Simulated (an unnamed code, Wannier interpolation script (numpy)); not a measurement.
## MnSe: Hall response under strain

Aim: follow the Hall conductivities of MnSe as the cell is strained.

Program: the unnamed code. Level of theory: PBE, plane waves, spinors with spin–orbit coupling; Wannier interpolation. Results are calculated unless marked as measured.

The database entry behind the starting cell is an old determination (1938), so it need not match the best structure at ambient conditions.

### 1. Set-up

The structure is cubic, space group F-43m (No. 216). Conventional cell: a = 5.820 Å, b = 5.820 Å, c = 5.820 Å, α = 90.00°, β = 90.00°, γ = 90.00°. Mn has 4 Se at 2.52 Å nearest. Se has 4 Mn at 2.52 Å nearest. Farther neighbours and most contacts between anions are not listed.

Structure file:

```cif
data_structure
_symmetry_space_group_name_H-M 'P 1'
_symmetry_Int_Tables_number 1
_cell_length_a 4.1154
_cell_length_b 4.1154
_cell_length_c 4.1154
_cell_angle_alpha 60.000
_cell_angle_beta 60.000
_cell_angle_gamma 60.000
_cell_volume 49.28
loop_
_atom_site_label
_atom_site_type_symbol
_atom_site_fract_x
_atom_site_fract_y
_atom_site_fract_z
_atom_site_occupancy
Mn1 Mn 0.00000 0.00000 0.00000 1
Se2 Se 0.25000 0.25000 0.25000 1
```

The cell is taken from the Crystallography Open Database. 

### 2. Self-consistent run, the unnamed code

Without spin–orbit coupling the anomalous Hall conductivity of a collinear magnet vanishes, so the run uses two-component states. It also sets the energy scale for the windows of the Wannier step. With the coupling on, the direction of the moments lowers the symmetry and decides which components may be finite. A path through the zone is solved too, as a test for the model.

Starting order: parallel moments, majority spin along (0.00, 1.00, 0.00).

input.yaml reads:

```yaml
crystal:
  lattice:
    - [0.0, 2.91, 2.91]
    - [2.91, 0.0, 2.91]
    - [2.91, 2.91, 0.0]
  atoms:
    - { symbol: Mn, position: [0.0, 0.0, 0.0], spin: 4.5, spin_axis: [0.0, 1.0, 0.0] }
    - { symbol: Se, position: [0.25, 0.25, 0.25] }
kpoints:
  mp_grid: { grid: [6, 6, 6] }
  band_path:
    path:
      - [0.0, 0.0, 0.0]
      - [-0.5, -0.5, 0.0]
      - [-0.375, -0.375, 0.25]
      - [-0.375, 0.0, 0.375]
      - [0.0, 0.0, 0.0]
      - [0.0, 0.0, 0.5]
    npoints: 15
scf:
  occupations: { method: fermi_dirac, width: 0.05 }
  n_extra_bands: 9
  max_iter: 120
hamiltonian:
  xc: pbe
  pseudopotentials: { kind: nc_fr }
magnetization:
  noncollinear: true
  spin_orbit: true
basis:
  ecutwfc: 1040.0
output:
  write_bands: true
  eigenvalues: true
checkpoint:
  write: ck
```

On the command line:

```
> dft run input.yaml --threads 2 --pin off --max-ram 5120MiB --backend cpu --events-out ev --progress --plain --runs-dir out
```

Numbers of over 12 decimals in the logs are rounded to 6 here.

The log of the run:

```text
Warning: basis.ecutwfc = 1040 eV is below the records' recommended 1306.14654 eV, and the density's cutoff is lower with it unless basis.ecutrho_ratio is high enough to keep the records' density cutoff: compare with a run at a higher cutoff
scf.n_extra_bands = 9 over 31 filled bands (N_el = 31.0): the run solves 40 bands
Engine: dft, aarch64-unknown-linux-gnu
Pseudopotentials: kind: nc_fr
[...]
k-point 0: bands = [... 27 lower, 5.7148, 8.7683, 8.8591, 8.9434, 9.2588, 9.4466, 9.4496, 10.2198, ... 5 higher]
  k-point 1: bands = [... 27 lower, 5.6956, 7.4173, 8.5303, 8.6257, 9.3949, 9.4079, 10.4816, 10.5369, ... 5 higher]
  k-point 2: bands = [... 27 lower, 5.7165, 6.0279, 8.0230, 8.1080, 9.4211, 9.4408, 9.8332, 10.9115, ... 5 higher]
  k-point 40: bands = [... 27 lower, 5.3850, 5.4703, 5.9140, 6.5793, 8.6607, 9.2088, 9.7155, 9.9490, ... 5 higher]
[key lines of the parts left out:]
SCF converged after 11 iterations
Magnetization: |M| = 4.9281 μB,  M = (+0.0000, +4.9281, +0.0000) μB
Free energy (F): -6262.547176 eV
Fermi energy:    8.634424 eV
```

Wall time 67 s (2 threads of Arm Neoverse V1, shared host); peak memory 0.79 GiB; 2.2 min of CPU time.

Numbers from this step:

| Quantity | Value |
| --- | --- |
| Fermi energy | 8.634 eV |
| magnetization | 4.928 μB |

The run ends ferromagnetic, in the typed pattern.

The cutoff lies under the one recommended for these potentials, to save time; total energies need not be converged at it.

### 3. The Wannier set

Hall sums need up to millions of k-points, far too many to solve directly. Wannier functions carry the Hamiltonian from a coarse mesh to any point. States in the frozen window are kept exactly on the mesh, and the wide outer window gives the s and p orbitals states to project on.

Trial orbitals: Mn 4s, Mn 3d, Se 4s and Se 4p (20 spinor functions). The windows are counted from the Fermi energy of the run before: outer to 10.3 eV above it, frozen to 2.5 eV.

input.yaml, the sections that differ from step 2:

```yaml
kpoints:
  mp_grid: { grid: [6, 6, 6] }
checkpoint:
  read: ck
  post_process_only: true
output:
  wannier:
    kmesh: [4, 4, 4]
    projections:
      - { species: Mn, l: s, shell: 4 }
      - { species: Mn, l: d, shell: 3 }
      - { species: Se, l: s, shell: 4 }
      - { species: Se, l: p, shell: 4 }
    seedname: w
    disentanglement: { window: [-5.51, 18.96], frozen_window: [-5.51, 11.16] }
# crystal, scf, hamiltonian, magnetization, basis: as in step 2
```

The log of the run:

```text
[...]
Crystal: 2 atoms, lattice volume = 49.284 Å³
Basis set: ecut = 1040 eV, 3719 PW (Γ)
Bands: 40, of which v1, the nominal top of the filled ones, is band 31 counted from 1 (30 counted from 0)
Symmetry: 4 space group operations + 4 with time reversal
[...]
k-points: 41 of 216 (time reversal used)
Projection manifold: j_resolved (fully-relativistic pseudo-atomic orbitals)
[...]
--- Band table (eV; the first three rows and the last of 41) ---
  k-point 0: bands = [... 27 lower, 5.7148, 8.7683, 8.8591, 8.9434, 9.2588, 9.4466, 9.4496, 10.2198, ... 5 higher]
  k-point 1: bands = [... 27 lower, 5.6956, 7.4173, 8.5303, 8.6257, 9.3949, 9.4079, 10.4816, 10.5369, ... 5 higher]
  k-point 2: bands = [... 27 lower, 5.7165, 6.0279, 8.0230, 8.1080, 9.4211, 9.4408, 9.8332, 10.9115, ... 5 higher]
  k-point 40: bands = [... 27 lower, 5.3850, 5.4703, 5.9140, 6.5793, 8.6607, 9.2088, 9.7155, 9.9490, ... 5 higher]
[key lines of the parts left out:]
Magnetization: |M| = 4.9281 μB,  M = (+0.0000, +4.9281, -0.0000) μB
Free energy (F): -6262.547176 eV
Fermi energy:    8.634424 eV
```

Run time: 62 s. Hardware: 2 threads; peak memory 0.71 GiB; 2.1 min of CPU time.

The run warns that some states missed the solver's threshold; the test on the path below shows whether that reached the model.

The run wrote the overlaps, projections and energies for the next step.

### 4. Berry-phase sums

Now the model is summed over the zone. Several meshes show the convergence; the finer ones use the symmetry of the state to skip equivalent points.

A script picks the subspace from the projections, lowers the spread by a short descent, and takes spin and orbital operators from the orthonormalised projections. Pairs of states closer than 0.02 eV are damped in the spin and orbital sums (the key broadening serves the optics alone). Meshes are rounded to multiples of the Wannier mesh, and the results are averaged over the point group, which imposes its zeros and equalities. The tops of the windows are set anew from the energies on the Wannier mesh. Vectors are given as (σ_yz, σ_zx, σ_xy). The axis is that of the majority spin, which the programs print as a positive magnetization (up less down electrons); the magnetic moment of electrons points against their spin, so papers that count along it give the other sign.

berry.in reads:

```
seed = w
model = projections
fermi_energy = 8.63442
temperature = 300
threads = 2
electrons = 13
moments = -0.000 4.081 -0.000  0.000 0.177 0.000
meshes = 20 20 20  40 40 40  64 64 64
reduce_mesh = true
outer_window = -5.51 18.37
frozen_window = -5.51 11.56
subspace_iterations = 15
spread_steps = 150
start = atomic
broadening = 0.1
plane = -0.5 -0.0 -0.5  1 0 0  0 0 1
plane_points = 61
node_window = 0.2
node_mesh = 14
tight_binding_limit = true
bands_file = bands.tsv
path = 0 0 0  -0.5 -0.5 0  -0.375 -0.375 0.25  -0.375 -0 0.375  0 0 0  0 0 0.5
check_window = 1.5
```

On the command line:

```
> python berry.py berry.in
```

The log of the run:

```text
Wannier interpolation of Berry-phase quantities

 bands 47, functions 20, k-points 64 (4 4 4), neighbours 8
 states in the outer window: 23 to 28; frozen: 17 to 19
 subspace: Omega_I = 23.9142 A^2 after 15 iterations; least singular value of the projections 8.28e-11; spread descent 150 steps; share on the trial orbitals 0.9790
 total spread 32.0569 A^2
   n      centre (A)                     spread (A^2)
   1   -0.0024    0.0002    0.0001     4.2944
   2    0.0037    0.0010    0.0017     4.5966
   3    0.0000    0.0000    0.0000     0.8016
   4    0.0000    0.0000    0.0000     0.8010
   5    0.0002   -0.0001    0.0001     0.8598
   6   -0.0002   -0.0001    0.0001     0.8596
[...]
sums are averaged over 8 operations of the point group (4 with time reversal)
 Fermi level of the model for 13 electrons at 300 K: 8.6477 eV (+13 meV from the typed one)

 bands on the path within 1.5 eV of the Fermi level: miss against the run's own, r.m.s. 26.4 meV, largest 218 meV (715 levels)
 model ready after 7 s

 anomalous Hall conductivity at the Fermi level (S/cm)
   mesh            T = 0: yz          zx          xy    |  T: yz          zx          xy       seconds   points summed
   20   20   20          0.0       -11.9         0.0  |         0.0       -35.6         0.0       2.9      8000
   40   40   40          0.0       -16.5         0.0  |         0.0       -37.5         0.0       3.7     10112
   64   64   64          0.0       -20.1         0.0  |         0.0       -29.0         0.0      13.3     37696
 mesh 20 20 20: spin Hall z:xy x:yz y:zx       3.6       0.3      17.3; orbital     -71.2      -5.8     -20.5; Nernst   0.000   0.269   0.000
 mesh 40 40 40: spin Hall z:xy x:yz y:zx       3.0      -0.6      15.0; orbital     -72.2      -0.7     -19.4; Nernst   0.000   0.626   0.000
 mesh 64 64 64: spin Hall z:xy x:yz y:zx       3.0      -0.4      14.8; orbital     -71.1      -0.5     -18.7; Nernst   0.000   0.308   0.000
 without the off-diagonal position elements, mesh 40 40 40, at T:         0.0       -39.1         0.0
 largest part removed by the averaging on the shifted mesh 20 20 20 (noise of model and mesh): ahc 1, shc 1, ohc 13

 at the Fermi level, T = 300 K: states below 13.000, density of states 0.907 /eV a cell
 anomalous Nernst conductivity yz zx xy (A/(m K)):     0.000     0.308     0.000
 plasma energies xx yy zz (eV):    1.075    1.087    1.075
 spin moment of the model (muB):    0.000    4.885    0.000
 orbital moment about the atoms (muB):   0.0000   0.0182   0.0000
 spin Hall conductivity ((hbar/e) S/cm); rows current, columns field
   x         0.0        0.0        0.0
             0.0        0.0       -0.4
             0.0       -3.0        0.0
   y         0.0        0.0      -14.8
             0.0        0.0        0.0
            14.8        0.0        0.0
   z         0.0        3.0        0.0
             0.4        0.0        0.0
             0.0        0.0        0.0
 orbital (atom-centred) Hall conductivity ((hbar/e) S/cm); rows current, columns field
   x         0.0        0.0        0.0
             0.0        0.0       -0.5
             0.0       71.1        0.0
   y         0.0        0.0       18.7
             0.0        0.0        0.0
           -18.7        0.0        0.0
   z         0.0      -71.1        0.0
             0.5        0.0        0.0
             0.0        0.0        0.0
 Berry curvature dipole D_ab:   0.0007   0.0000   0.0000   0.0000   0.0000   0.0000   0.0000   0.0000  -0.0007

[...]
curvature map on 61 x 61 points: largest |Omega| x y z (A^2)      127.4      319.7      125.5

 touching points of neighbouring bands within 0.2 eV: 1 found (0 s; the search isn't exhaustive)
    k (fractional)              lower band  E-EF (eV)  Chern number
   0.0258  -0.0002   0.0256       11       0.103       -1

 done after 30 s
```

Run time: 31 s. Hardware: 2 threads; peak memory 0.14 GiB; 55 s of CPU time.

The model follows the run's bands within 1.5 eV of the Fermi energy to 26 meV r.m.s. and 218 meV at worst, inside the 50 and 400 meV that were set as limits.

On the meshes from coarse to fine the Hall conductivity along the spin axis at 300 K reads -36, -38 and -29 S/cm. The value is small, and the last step changes it by about 9.

On the meshes from coarse to fine the spin Hall component y:zx at 300 K reads 17, 15 and 15 (hbar/e) S/cm. The value is small.

T = 300 K, mesh [64, 64, 64]. The anomalous Hall conductivity, zx by shift of the Fermi energy, zero at the neutral filling:

shift of the Fermi energy (eV), anomalous Hall conductivity, zx (S/cm) and a bar from the least value:
```
    -1.50       -141 ############
    -1.40       -173 ###########
    -1.30       -209 ##########
    -1.20       -255 ########
    -1.10       -314 ######
    -1.00       -381 ####
    -0.90       -377 ####
    -0.80       -160 ###########
    -0.65        -18 ################
    -0.55          0 ################
    -0.45          6 ################
    -0.35          7 ################
    -0.25          7 ################
    -0.15          2 ################
    -0.05        -13 ################
     0.00        -29 ###############
     0.05        -54 ##############
     0.15       -102 #############
     0.25        -84 #############
     0.35        -90 #############
     0.45       -143 ############
     0.55       -280 #######
     0.65       -511 
     0.80       -439 ##
     0.90        215 #######################
     1.00        442 ##############################
     1.10        245 ########################
     1.20         87 ###################
     1.30         84 ###################
     1.40        120 ####################
     1.50        187 ######################
```

T = 300 K, mesh [64, 64, 64]. Spin Hall conductivity, y:zx against shift of the Fermi energy, zero at the neutral filling:

| shift of the Fermi energy (eV) | spin Hall conductivity, y:zx ((hbar/e) S/cm) |
| --- | --- |
| -1.50 | 69.7 |
| -1.40 | 84 |
| -1.35 | 92.7 |
| -1.25 | 114 |
| -1.20 | 126 |
| -1.10 | 154 |
| -1.00 | 185 |
| -0.95 | 194 |
| -0.85 | 139 |
| -0.75 | 47.1 |
| -0.70 | 28.4 |
| -0.60 | 13.3 |
| -0.55 | 9.9 |
| -0.45 | 6.8 |
| -0.35 | 5.7 |
| -0.30 | 5.4 |
| -0.20 | 5.6 |
| -0.10 | 9.4 |
| -0.05 | 12.3 |
| 0.00 | 14.8 |
| 0.05 | 17 |
| 0.10 | 20.8 |
| 0.20 | 5.9 |
| 0.30 | -27.3 |
| 0.35 | -37.9 |
| 0.45 | -63 |
| 0.55 | -124 |
| 0.60 | -182 |
| 0.70 | -222 |
| 0.75 | -202 |
| 0.85 | -61.8 |
| 0.95 | 168 |
| 1.00 | 187 |
| 1.10 | 107 |
| 1.20 | 46.8 |
| 1.25 | 48.5 |
| 1.35 | 44.4 |
| 1.40 | 61 |
| 1.50 | 92.3 |

### 5. SCF on spinors, the unnamed code

The cell is changed (volume strain -0.060, counted from the unstrained cell), and the chain is run anew.

Starting order: parallel moments, majority spin along (0.00, 1.00, 0.00).

The cell differs from the one that the last finished run ended in (a 4.115 → 4.031 Å, b 4.115 → 4.031 Å, c 4.115 → 4.031 Å).

input.yaml, the sections that differ from step 3:

```yaml
crystal:
  lattice:
    - [0.0, 2.85059558, 2.85059558]
    - [2.85059558, 0.0, 2.85059558]
    - [2.85059558, 2.85059558, 0.0]
  atoms:
    - { symbol: Mn, position: [0.0, 0.0, 0.0], spin: 4.5, spin_axis: [0.0, 1.0, 0.0] }
    - { symbol: Se, position: [0.25, 0.25, 0.25] }
kpoints:
  mp_grid: { grid: [6, 6, 6] }
  band_path:
    path:
      - [0.0, 0.0, 0.0]
      - [-0.5, -0.5, 0.0]
      - [-0.375, -0.375, 0.25]
      - [-0.375, 0.0, 0.375]
      - [0.0, 0.0, 0.0]
      - [0.0, 0.0, 0.5]
    npoints: 15
output:
  write_bands: true
  eigenvalues: true
checkpoint:
  write: ck
# scf, hamiltonian, magnetization, basis: as in step 3
```

On the command line:

```
> dft run input.yaml --threads 2 --pin off --max-ram 5120MiB --backend cpu --events-out ev --progress --plain --runs-dir out
```

The log of the run:

```text
[...]
Crystal: 2 atoms, lattice volume = 46.327 Å³
Basis set: ecut = 1040 eV, 3527 PW (Γ)
Bands: 40, of which v1, the nominal top of the filled ones, is band 31 counted from 1 (30 counted from 0)
Symmetry: 4 space group operations + 4 with time reversal
[...]
k-points: 41 of 216 (time reversal used)
[...]
k-point 0: bands = [... 27 lower, 6.2967, 9.8116, 9.9018, 9.9809, 10.1909, 10.1982, 10.3189, 11.1780, ... 5 higher]
  k-point 1: bands = [... 27 lower, 6.2839, 8.4150, 9.5468, 9.6399, 10.1322, 10.1454, 11.4253, 11.5412, ... 5 higher]
  k-point 2: bands = [... 27 lower, 6.3159, 6.9600, 8.9885, 9.0709, 10.1574, 10.1772, 10.5903, 11.7807, ... 5 higher]
  k-point 40: bands = [... 27 lower, 6.1797, 6.3314, 6.7965, 7.4750, 9.2624, 9.9244, 10.4963, 10.7143, ... 5 higher]
[key lines of the parts left out:]
SCF converged after 11 iterations
Magnetization: |M| = 4.7433 μB,  M = (-0.0000, +4.7433, -0.0000) μB
Free energy (F): -6262.461497 eV
Fermi energy:    9.365326 eV
```

Run time: 61 s. Hardware: 2 threads; peak memory 0.76 GiB.

This step gave:

* Fermi energy: 9.365 eV
* magnetization: 4.743 μB

The run ends ferromagnetic, in the typed pattern.

### 6. Overlaps and projections

The Wannier step is made anew for this run.

Trial orbitals: Mn 4s, Mn 3d, Se 4s and Se 4p (20 spinor functions). The windows are counted from the Fermi energy of the run before: outer to 10.6 eV above it, frozen to 2.7 eV.

input.yaml, the sections that differ from step 5:

```yaml
kpoints:
  mp_grid: { grid: [6, 6, 6] }
checkpoint:
  read: ck
  post_process_only: true
output:
  wannier:
    kmesh: [4, 4, 4]
    projections:
      - { species: Mn, l: s, shell: 4 }
      - { species: Mn, l: d, shell: 3 }
      - { species: Se, l: s, shell: 4 }
      - { species: Se, l: p, shell: 4 }
    seedname: w
    disentanglement:
      window: [-5.04, 19.97]
      frozen_window: [-5.04, 12.09]
      conv_tol: 1.0e-07
      mix: 1.0
    minimise: true
    conv_tol: 1.0e-05
    max_iter: 1500
    write_tb: true
    ahc: { kmesh: [16, 16, 16], sigma_tolerance_s_per_cm: 50.0 }
# crystal, scf, hamiltonian, magnetization, basis: as in step 5
```

The log of the run:

```text
[...]
Crystal: 2 atoms, lattice volume = 46.327 Å³
Basis set: ecut = 1040 eV, 3527 PW (Γ)
Bands: 40, of which v1, the nominal top of the filled ones, is band 31 counted from 1 (30 counted from 0)
Symmetry: 4 space group operations + 4 with time reversal
[...]
k-points: 41 of 216 (time reversal used)
Projection manifold: j_resolved (fully-relativistic pseudo-atomic orbitals)
[...]
WARN: <dir> 106 periodic images of 106 elements of H(R) lie 4.88e-4 to 1.95e-3 Å beyond their element's nearest image, near the 9.77e-4 Å window within which an element is shared among its images; whether they share it moves the interpolated H(k) by 2.8e-2 eV (Frobenius norm, root mean square over the Brillouin zone); at the model's own mesh points H(k) does not change
[key lines of the parts left out:]
Magnetization: |M| = 4.7433 μB,  M = (-0.0000, +4.7433, +0.0000) μB
Free energy (F): -6262.461497 eV
Fermi energy:    9.365326 eV
```

The job ended after 69 s (2 threads; peak memory 0.68 GiB; 2.3 min of CPU time).

This step gave:

| Property | Result |
| --- | --- |
| gauge-invariant spread | 22.18 Å² |
| total spread | 26.52 Å² |
| line searches of the spread | 66 |
| subspace iterations | 58 |
| mean miss of frozen states between mesh points | 0.007212 eV |

The run warns that some states missed the solver's threshold; the test on the path below shows whether that reached the model.

[end of part 1 of 2]

[Logs and program files are shortened in this print: banners, set-up blocks, solver, clock and traceback lines can be left out without a mark of their own.]

[Logs are printed without paths, hosts, clocks, repeated set-up lines and the standing remarks that a program may print on its own settings, such as how far it seeks lower states.]

[Hosts, paths, dates, database ids (printed as entryN), source tags and the programs' standing remarks are cut or masked in the printed files.]

[Where a cell is said to come from a database of computed structures, the database is the Materials Project.]

[Lattice constants of own cells that a recipe calls measured were typed without a cited source.]
